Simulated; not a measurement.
# How settings change the result for random rock-salt alloy of YSe and YTe (64 atoms)

Aim: see how far forces, energy and pressure of random rock-salt alloy of YSe and YTe (64 atoms) move when the settings change, and what each change costs. A setting counts as converged where the r.m.s. difference of forces stays under 1 % of the r.m.s. force.

Program: an electronic-structure code. Level of theory: Kohn-Sham DFT, PBE, PAW (set soft_2, large core), plane waves. Results are calculated unless marked as measured.

## 1. The starting structure

The cell holds 64 atoms: 32 Y, 27 Te and 5 Se. Its edges and angles: a = 12.042 Å, b = 12.042 Å, c = 12.042 Å, α = 90.0°, β = 90.0°, γ = 90.0°. It derives from YSe (rock-salt) and YTe, repeated 2×2×2. Rock-salt YSe, 2 x 2 x 2 conventional cells, 27 of 32 Se sites given to Te at random (x = 0.844), lattice by Vegard's rule (a = 6.021 Å); every coordinate displaced by a Gaussian of 0.07 Å.

Structure file:

```xyz
64
Lattice="12.0422 0.0000 0.0000 0.0000 12.0422 0.0000 0.0000 0.0000 12.0422" Properties=species:S:1:pos:R:3 pbc="T T T"
Y     0.0782    0.0577    0.1074
Te    3.1441    0.0225   11.9336
Y     0.0494    2.9695    3.0055
Se    3.0474    3.0997    3.1487
Y     3.0751    0.0507    2.9223
Te    0.0372    0.0446    2.9914
Y     2.8530    3.0749   12.0172
Te   11.9665    2.9768    0.0149
Y     0.0309   12.0009    5.9145
Te    3.0833   12.0116    6.1113
Y    12.0375    2.9324    9.0017
Te    2.9984    3.0557    9.1032
Y     3.0463    0.0473    9.0957
Te   11.9884   12.0346    9.0174
Y     3.0217    3.0786    6.0418
Te    0.0399    3.0292    6.0617
Y    11.9854    6.0788   11.9955
Te    2.8960    5.9399   12.0388
Y    11.9541    8.9534    3.0606
Te    2.9449    9.0432    3.0127
Y     3.0779    6.0853    3.1077
Te   12.0115    5.9226    2.9841
Y     2.9977    9.0821   11.9469
Se   12.0140    9.1047   11.9561
Y    11.9719    6.0747    6.0461
Te    3.0543    6.0728    6.0145
Y     0.1331    8.9654    9.0607
Te    3.0270    9.1175    9.0408
Y     2.9213    6.1155    8.9853
Te    0.0305    6.0614    9.0935
Y     3.1638    9.0462    5.9074
Se   12.0162    9.0438    6.0498
Y     6.1304    0.0173   11.9424
Te    8.8974    0.0855    0.0248
Y     6.0558    3.0083    3.0675
Te    9.0014    2.9511    2.8445
Y     9.0108   12.0377    2.9788
Te    6.0039    0.0612    3.0304
Y     8.9950    3.0413    0.0832
Te    6.0980    3.0357   12.0341
Y     6.0488    0.0660    6.0054
Te    8.9793    0.1002    5.9965
Y     6.0357    3.0362    9.0012
Te    9.0548    3.0918    9.0132
Y     9.1259    0.0126    8.9366
Te    5.9214    0.0322    8.9516
Y     9.0021    2.8361    6.1630
Te    5.9040    2.9476    5.9681
Y     6.0032    6.0136   12.0158
Se    8.9606    6.1062    0.0110
Y     6.0752    9.0184    3.0923
Se    8.9673    9.0192    3.0578
Y     8.9427    5.9338    2.9611
Te    6.0588    5.9372    2.9513
Y     8.9271    9.1545    0.0279
Te    6.0876    9.1574   12.0296
Y     6.0492    6.0985    6.1017
Te    9.0118    5.9899    6.1007
Y     5.8732    9.1387    8.9617
Te    9.0437    9.1247    9.0997
Y     9.0672    6.0788    8.9401
Te    6.1173    6.0681    9.0064
Y     9.1483    9.0621    5.9491
Te    6.0327    9.0247    5.9794
```

Before any run, some limits are plain. The host structure and its lattice constant were typed by rule, without a check against the phase diagram. Only the Γ point is sampled in the main run, in a cell whose shortest periodic width is 12 Å. Spin–orbit coupling is left out, which matters for the levels of the heavy elements.

## 2. Plane-wave single point

This run is the reference for what follows, at a cutoff of 420 eV.

input.yaml reads:

```yaml
crystal:
  lattice:
    - [12.0422, 0.0, 0.0]
    - [0.0, 12.0422, 0.0]
    - [0.0, 0.0, 12.0422]
  atoms:
    - { symbol: "Y", position: [0.00649, 0.00479, 0.00892] }
    - { symbol: Te, position: [0.26109, 0.00187, 0.99098] }
    - { symbol: "Y", position: [0.0041, 0.24659, 0.24958] }
    - { symbol: Se, position: [0.25306, 0.2574, 0.26147] }
    [... 54 atom lines left out ...]
    - { symbol: "Y", position: [0.48772, 0.75889, 0.74419] }
    - { symbol: Te, position: [0.751, 0.75773, 0.75565] }
    - { symbol: "Y", position: [0.75295, 0.50479, 0.7424] }
    - { symbol: Te, position: [0.50799, 0.5039, 0.7479] }
    - { symbol: "Y", position: [0.75969, 0.75253, 0.49402] }
    - { symbol: Te, position: [0.50096, 0.74942, 0.49654] }
kpoints:
  mp_grid: { grid: [1, 1, 1] }
hamiltonian:
  xc: pbe
  pseudopotentials: { kind: paw, core: large }
scf:
  occupations: { method: fermi_dirac, width: 0.05 }
output:
  forces: true
  stress: true
  populations: true
  dos:
    method: { smearing: { sigma: 0.15 } }
    de: 0.1
    projected: { site_lists: { Se: [Se], Te: [Te], "Y": ["Y"] } }
  eigenvalues: true
  bader: true
  write_density: true
  write_potential: true
  volumetric_format: npy
  elf: true
```

Launch:

```bash
dft run input.yaml --threads 4 --pin off --max-ram 8192MiB --backend cpu --events-out ev --progress --plain --runs-dir out
```

Numbers of over 12 decimals in the logs are rounded to 6 here.

What it wrote:

```text
Engine: dft, aarch64-unknown-linux-gnu
Pseudopotentials: kind: paw
Pseudopotential: Y, paw, valence charge 11, recommended cutoff 420 eV (normal), Y.paw
Pseudopotential: Te, paw, valence charge 6, recommended cutoff 420 eV (normal), Te.paw#standard-large-core
Pseudopotential: Se, paw, valence charge 6, recommended cutoff 420 eV (normal), Se.paw#standard-large-core
[... 5 lines on functional and potentials left out ...]
Crystal: 64 atoms, lattice volume = 1746.295 Å³
Basis set: ecut = 420 eV, 34049 PW (Γ), exchange–correlation on 162×162×162 points (8 copies of the dense FFT grid, shifted against one another)
Bands: 336, of which v1, the nominal top of the filled ones, is band 272 counted from 1 (271 counted from 0)
Symmetry: 1 space group operations
Space group: P1 (ITA 1), of the structure as read, at distance tolerance 1.2e-4 Å
k-points: 1
[... 7 lines on functional and potentials left out ...]
Initial density: superposition of atomic densities (chi_scale 0.1, normalization cell, long waves kept (reshape's long-wave potential 0.20 eV rms))
Initial wavefunctions: pseudopotential atomic-orbital guess
Functional: x = pbe(κ = 0.804, μ = 0.219515), c = pbe(β = 0.066725)
SCF iter   1: F=—  HF=-269653.132343 eV  |F-HF|=—  |Δ(HF+E_count)|=         —  Δρ=2.33e-2  dr2=5.49e1  ethr=3.10e-3  ⟨swp⟩=13.0  Hψ=1829  notcnv=0
preconditioner: auto → Kerker (q_TF=auto, 2.246 Å⁻¹)  [metal: Δε(μ)=0.054 eV  Ē_g=6.792 eV  σ=0.050 eV  W_gap=0.26  n_scr=340 (ndim 8)  ℏωp=15.1 eV  f_vac=0.000  D(μ)=49.11/eV (n_scr^D=340)]
SCF iter   2: F=—  HF=-269648.868325 eV  |F-HF|=—  |Δ(HF+E_count)|=    4.26e0  Δρ=1.37e-2  dr2=2.41e1  ethr=3.10e-3  ⟨swp⟩=6.0  Hψ=599  notcnv=0
SCF iter   3: F=—  HF=-269646.148925 eV  |F-HF|=—  |Δ(HF+E_count)|=    2.72e0  Δρ=3.24e-3  dr2=9.66e-1  ethr=3.10e-3  ⟨swp⟩=9.0  Hψ=1025  notcnv=0
SCF iter   4: F=—  HF=-269645.968572 eV  |F-HF|=—  |Δ(HF+E_count)|=   1.80e-1  Δρ=1.21e-3  dr2=1.54e-1  ethr=1.78e-4  ⟨swp⟩=6.0  Hψ=731  notcnv=0  defer=5
preconditioner: auto → Resta (q_TF=auto, 2.246 Å⁻¹)  ε∞=5.4  [insulator: Δε(μ)=0.264 eV  Ē_g=7.156 eV  σ=0.050 eV  W_gap=0.56  n_scr=340 (ndim 8)  ℏωp=15.1 eV  f_vac=0.000  D(μ)=59.13/eV (n_scr^D=460)  ε∞_Penn≈5.4]
SCF iter   5: F=—  HF=-269645.943507 eV  |F-HF|=—  |Δ(HF+E_count)|=   2.51e-2  Δρ=4.12e-4  dr2=1.24e-2  ethr=2.83e-5  ⟨swp⟩=6.0  Hψ=767  notcnv=0  defer=2
SCF iter   6: F=—  HF=-269645.943105 eV  |F-HF|=—  |Δ(HF+E_count)|=   4.02e-4  Δρ=1.50e-4  dr2=3.47e-3  ethr=2.28e-6  ⟨swp⟩=3.0  Hψ=485  notcnv=0
SCF iter   7: F=—  HF=-269645.942902 eV  |F-HF|=—  |Δ(HF+E_count)|=   2.04e-4  Δρ=5.24e-5  dr2=4.49e-4  ethr=6.38e-7  ⟨swp⟩=2.0  Hψ=474  notcnv=0
SCF iter   8: F=—  HF=-269645.942875 eV  |F-HF|=—  |Δ(HF+E_count)|=   2.62e-5  Δρ=1.69e-5  dr2=2.18e-5  ethr=8.25e-8  ⟨swp⟩=3.0  Hψ=480  notcnv=0
SCF iter   9: F=—  HF=-269645.946160 eV  |F-HF|=—  |Δ(HF+E_count)|=   3.28e-3  Δρ=6.31e-6  dr2=2.78e-6  ethr=4.01e-9  ⟨swp⟩=4.0  Hψ=728  notcnv=0
SCF iter  10: F=—  HF=-269645.946160 eV  |F-HF|=—  |Δ(HF+E_count)|=   7.28e-8  Δρ=2.18e-6  dr2=3.80e-7  ethr=5.12e-10  ⟨swp⟩=3.0  Hψ=457  notcnv=0
SCF iter  11: F=-269645.946160 eV  HF=-269645.946160 eV  |F-HF|=3.72e-8  |Δ(HF+E_count)|=   1.40e-8  Δρ=6.93e-7  dr2=4.88e-8  ethr=1.84e-11  ⟨swp⟩=39.0  Hψ=3206  notcnv=0
SCF 1 converged in 11 iterations: F = -269645.946160 eV  dr2 = 4.88e-8
  greatest PAW one-centre occupation: 0.992 electrons in one spin orbital (limit 2), on the Y atom at site 38 (counted from 0), in its partial waves of l = 0
SCF converged after 11 iterations
Free energy (F): -269645.946160 eV
Harris-Foulkes:  -269645.946160 eV  (|F-HF|=3.72e-8)
Internal energy: -269645.455805 eV  (E = F + TS)
E sigma→0 (E₀):  -269645.700982 eV
Entropy (-TS):   -0.490355 eV (-7.662 meV/atom)
Fermi energy:    11.563232 eV
--- Per-component energies (eV) ---
  E_band       = -3073.772171
  E_kinetic    = 12217.910432
  E_local      = -21512.735054  (includes V_loc(G=0)·N_el)
  E_nonlocal   = 2907.119082
  E_hartree    = 7099.853384
  E_xc         = -16107.925685
  E_vxc        = -9087.026753  (∫ρ·V_xc dr)
  E_paw        = -221274.271746  (= ΣΔE_a)
  E_vpaw       = -1798.748527  (= ΣTr[D̂ρ^β])
  E_aug_tail   = 0.000111  (compensation charges beyond the density's cutoff)
  E_ewald      = -32975.406327
  E_smearing   = -0.490355  (= −TS)
  E_closure    = 0.000000  (closes the sum)
  Σ components = -269645.946160   (vs F -269645.946160, Δ=0.00e0)
--- Forces (eV/Å), atoms counted from 1 ---
  atom   1  Y     -0.30116919    -0.70268895    -0.64501577
  atom   2  Te    -0.55846459     0.14380605     1.11273035
  atom   3  Y      0.43063700     0.16967922     0.04778404
  atom   4  Se    -0.15089987    -0.17359929    -0.38089764
  atom   5  Y     -0.55739683     0.40656815     0.39143031
  atom   6  Te     0.03707936    -0.88455633     0.11889011
  atom   7  Y      0.65069247    -0.90847141     0.78562091
  atom   8  Te    -0.00687333     0.63636071    -0.15658970
  atom   9  Y     -0.30316561    -0.15575332     0.52782894
  atom  10  Te    -0.43286640     0.40995116    -0.88715466
  atom  11  Y      0.00755967     0.47358663     0.35673038
  atom  12  Te     0.16232413     0.27055035    -0.39882474
  atom  13  Y     -0.94027530     0.22408869    -0.38851577
  atom  14  Te     0.84304290    -0.51248751     0.02490006
[...]
atom  63  Y     -0.08343383     0.09604798    -0.09804389
  atom  64  Te     0.85910651     0.40420145     0.45271066
  max |Σ_I F_I| component: 2.17e-5 eV/Å
--- Stress (GPa, compression-positive) ---
        4.609408      -0.009178       0.017497
       -0.009178       4.515891      -0.014499
        0.017497      -0.014499       4.631267
  P = ⅓ Tr σ = 4.5855 GPa (45.855 kbar)
--- Band table (eV) ---
  k-point 0: bands = ["-32.9852", "-32.8788", "-32.8517", "-32.8457", [... 320 levels ...], "12.5675", "12.5757", "12.5838", "12.5955", "12.6053", "12.6150", "12.6298", "12.6465", "12.6612", "12.6675", "12.6806", "12.6913"]
--- Löwdin populations: 64 sites ---
  site symbol       q [e]
     0      Y     10.8208
     1     Te      6.0325
     2      Y     10.8227
[...]
63     Te      6.0043
  spilling = 0.004165 (of n_electrons = 544.000000)
--- Bader charges: 64 sites ---
  site symbol  charge [e]  shift [e]
     0      Y      1.5144     0.0000
     1     Te     -1.5518     0.0000
     2      Y      1.5315     0.0000
[...]
63     Te     -1.5457     0.0000
  estimated error of the sums over rays = 6.3e-4 e
```

The job ended after 6.1 min (4 threads of Arm Neoverse N1, shared host; peak memory 2 GiB).

The program notes that potentials were chosen by core size.

Numbers from this run:

```
free energy                             : -269645.9462 eV
free energy per atom                    : -4213.2179 eV/atom
SCF cycles                              : 11
pressure                                : 4.586 GPa
r.m.s. force component                  : 0.6027 eV/Å
longest force                           : 2.211 eV/Å
Fermi energy                            : 11.56 eV
levels partly filled by over 2 per cent : 12
spilling of the projection              : 0.004165
```

The r.m.s. force component of 0.60 eV/Å and the pressure of 4.6 GPa set the scale for the differences below.

## 3. Functional r2SCAN (small core, 500 eV)

The meta-GGA r2SCAN uses the kinetic energy density as well as the density and its gradient. Besides, the potentials change from large to small cores and the cutoff goes from 420 to 500 eV.

This step: Kohn-Sham DFT, r2SCAN, PAW (set soft_2), plane waves.

input.yaml, the sections that differ from step 2:

```yaml
hamiltonian:
  xc: r2scan
output:
  forces: true
  stress: true
  populations: intrinsic
  dos:
    method: { smearing: { sigma: 0.15 } }
    de: 0.1
    projected: { site_lists: { Se: [Se], Te: [Te], "Y": ["Y"] } }
  eigenvalues: true
# crystal, kpoints, scf: as in step 2
```

What it wrote:

```text
[...]
Crystal: 64 atoms, lattice volume = 1746.295 Å³
Basis set: ecut = 500 eV, 44299 PW (Γ), exchange–correlation on 360×360×360 points (64 copies of the dense FFT grid, shifted against one another)
Bands: 519, of which v1, the nominal top of the filled ones, is band 432 counted from 1 (431 counted from 0)
Symmetry: 1 space group operations
[...]
k-points: 1
[...]
SCF iter   1: F=—  HF=-339856.175985 eV  |F-HF|=—  |Δ(HF+E_count)|=         —  Δρ=5.26e-3  dr2=8.56e-1  dr2_τ=2.04e-1  ethr=1.77e-3  ⟨swp⟩=6.0  Hψ=2275  notcnv=0
[...]
SCF iter  13: F=—  HF=-339857.951067 eV  |F-HF|=—  |Δ(HF+E_count)|=   3.14e-9  Δρ=1.59e-6  dr2=1.67e-7  dr2_τ=5.01e-9  ethr=1.65e-10  ⟨swp⟩=2.0  Hψ=528  notcnv=0
SCF iter  14: F=-339857.951067 eV  HF=-339857.951067 eV  |F-HF|=4.07e-9  |Δ(HF+E_count)|=   1.44e-8  Δρ=5.86e-7  dr2=1.66e-8  dr2_τ=3.10e-10  ethr=1.16e-11  ⟨swp⟩=8.0  Hψ=1842  notcnv=0
SCF 1 converged in 14 iterations: F = -339857.951067 eV  dr2 = 1.66e-8
[...]
SCF converged after 14 iterations
Free energy (F): -339857.951067 eV
[...]
Internal energy: -339857.481697 eV  (E = F + TS)
E sigma→0 (E₀):  -339857.716382 eV
Entropy (-TS):   -0.469370 eV (-7.334 meV/atom)
Fermi energy:    13.372725 eV
[...]
Σ components = -339857.951067   (vs F -339857.951067, Δ=0.00e0)
--- Forces (eV/Å), atoms counted from 1 ---
  atom   1  Y     -0.33281686    -0.71833233    -0.68347220
  atom   2  Te    -0.62376381     0.15650716     1.17260790
  atom   3  Y      0.42337606     0.17199034     0.03061003
  atom   4  Se    -0.17235497    -0.19774829    -0.42037656
[...]
atom  64  Te     0.87763289     0.41561070     0.46377738
  max |Σ_I F_I| component: 7.48e-5 eV/Å
--- Stress (GPa, compression-positive) ---
        4.619739      -0.009539       0.017803
       -0.009539       4.514046      -0.017053
        0.017803      -0.017053       4.639467
  P = ⅓ Tr σ = 4.5911 GPa (45.911 kbar)
--- Band table (eV) ---
[...]
--- intrinsic populations: 64 sites ---
  site symbol       q [e]
     0      Y     10.8151
     1     Te     16.1133
     2      Y     10.8110
[...]
63     Te     16.0824
  spilling = 0.000000 (of n_electrons = 864.000000)
```

Wall time 3.2 min (4 threads); peak memory 5.2 GiB; 13 min of CPU time.

Keys that differ from the reference: hamiltonian.pseudopotentials.core removed, hamiltonian.pseudopotentials.kind removed and hamiltonian.xc = "r2scan".

Forces differ from the reference by 31 meV/Å r.m.s., 5.2 % of their size.

## 4. Cutoff 250 eV

A lower cutoff means fewer plane waves; the question is what that does to the forces. It goes from 420 to 250 eV.

This step: Kohn-Sham DFT, PBE, PAW (set soft_2, large core), plane waves.

input.yaml, the sections that differ from step 3:

```yaml
hamiltonian:
  xc: pbe
  pseudopotentials: { kind: paw, core: large }
output:
  forces: true
  stress: true
  populations: intrinsic
  dos:
    method: { smearing: { sigma: 0.1 } }
    de: 0.1
    projected: { site_lists: { Se: [Se], Te: [Te], "Y": ["Y"] } }
  eigenvalues: true
basis:
  ecutwfc: "250 eV"
# crystal, kpoints, scf: as in step 3
```

What it wrote:

```text
Warning: basis.ecutwfc = 250 eV is below the records' recommended 420 eV, and the density's cutoff is lower with it unless basis.ecutrho_ratio is high enough to keep the records' density cutoff: compare with a run at a higher cutoff
[...]
Crystal: 64 atoms, lattice volume = 1746.295 Å³
Basis set: ecut = 250 eV, 15659 PW (Γ), exchange–correlation on 128×128×128 points (8 copies of the dense FFT grid, shifted against one another)
Bands: 336, of which v1, the nominal top of the filled ones, is band 272 counted from 1 (271 counted from 0)
Symmetry: 1 space group operations
[...]
k-points: 1
[...]
SCF iter   1: F=—  HF=-269641.671238 eV  |F-HF|=—  |Δ(HF+E_count)|=         —  Δρ=2.46e-2  dr2=5.48e1  ethr=3.10e-3  ⟨swp⟩=11.0  Hψ=1675  notcnv=0
[...]
SCF iter  12: F=-269634.300722 eV  HF=-269634.300722 eV  |F-HF|=1.34e-9  |Δ(HF+E_count)|=   1.55e-8  Δρ=2.47e-7  dr2=2.26e-9  ethr=1.84e-11  ⟨swp⟩=29.0  Hψ=1834  notcnv=0
SCF 1 converged in 12 iterations: F = -269634.300722 eV  dr2 = 2.26e-9
[...]
SCF converged after 12 iterations
Free energy (F): -269634.300722 eV
[...]
Internal energy: -269633.814263 eV  (E = F + TS)
E sigma→0 (E₀):  -269634.057493 eV
Entropy (-TS):   -0.486459 eV (-7.601 meV/atom)
Fermi energy:    11.596208 eV
[...]
--- Forces (eV/Å), atoms counted from 1 ---
  atom   1  Y     -0.32444291    -0.75296064    -0.70331959
  atom   2  Te    -0.59054371     0.16314213     1.16563123
  atom   3  Y      0.43946776     0.18508950     0.06869725
  atom   4  Se    -0.15299046    -0.18119682    -0.39633370
  atom   5  Y     -0.57935201     0.42320564     0.42145001
  atom   6  Te     0.02269005    -0.92050925     0.13040350
  atom   7  Y      0.71419792    -0.95165055     0.83920712
  atom   8  Te    -0.01145003     0.66858590    -0.19043298
  atom   9  Y     -0.30190597    -0.17321355     0.57136630
  atom  10  Te    -0.47257952     0.44413624    -0.93879588
  atom  11  Y      0.01347326     0.51353577     0.38186146
  atom  12  Te     0.17184404     0.28279855    -0.44335666
  atom  13  Y     -0.99460530     0.23238226    -0.41989359
  atom  14  Te     0.89687759    -0.52467843     0.03654180
[...]
atom  63  Y     -0.09284007     0.09410012    -0.08885179
  atom  64  Te     0.90781716     0.44096810     0.47879122
  max |Σ_I F_I| component: 5.07e-6 eV/Å
--- Stress (GPa, compression-positive) ---
        5.071204      -0.008540       0.016277
       -0.008540       4.983557      -0.014950
        0.016277      -0.014950       5.103551
  P = ⅓ Tr σ = 5.0528 GPa (50.528 kbar)
--- Band table (eV) ---
[...]
--- intrinsic populations: 64 sites ---
  site symbol       q [e]
     0      Y     10.8635
     1     Te      6.0621
     2      Y     10.8612
[...]
63     Te      6.0336
  spilling = 0.000000 (of n_electrons = 544.000000)
```

The job ended after 30 s (4 threads; peak memory 1.1 GiB).

The program notes that the cutoff lies under the one recommended for these potentials.

Forces differ from the reference by 36 meV/Å r.m.s., 6.0 % of their size, far over a tolerance of 1 %; the energy by +182 meV/atom and the pressure by +0.47 GPa. The setting is coarser than the default on purpose.

(Part 1 of 3 ends here.)

[Logs are printed without paths, hosts, clocks, repeated set-up lines and the standing remarks that a program may print on its own settings, such as how far it seeks lower states.]

[Hosts, paths, dates, database ids (printed as entryN), source tags and the programs' standing remarks are cut or masked in the printed files.]
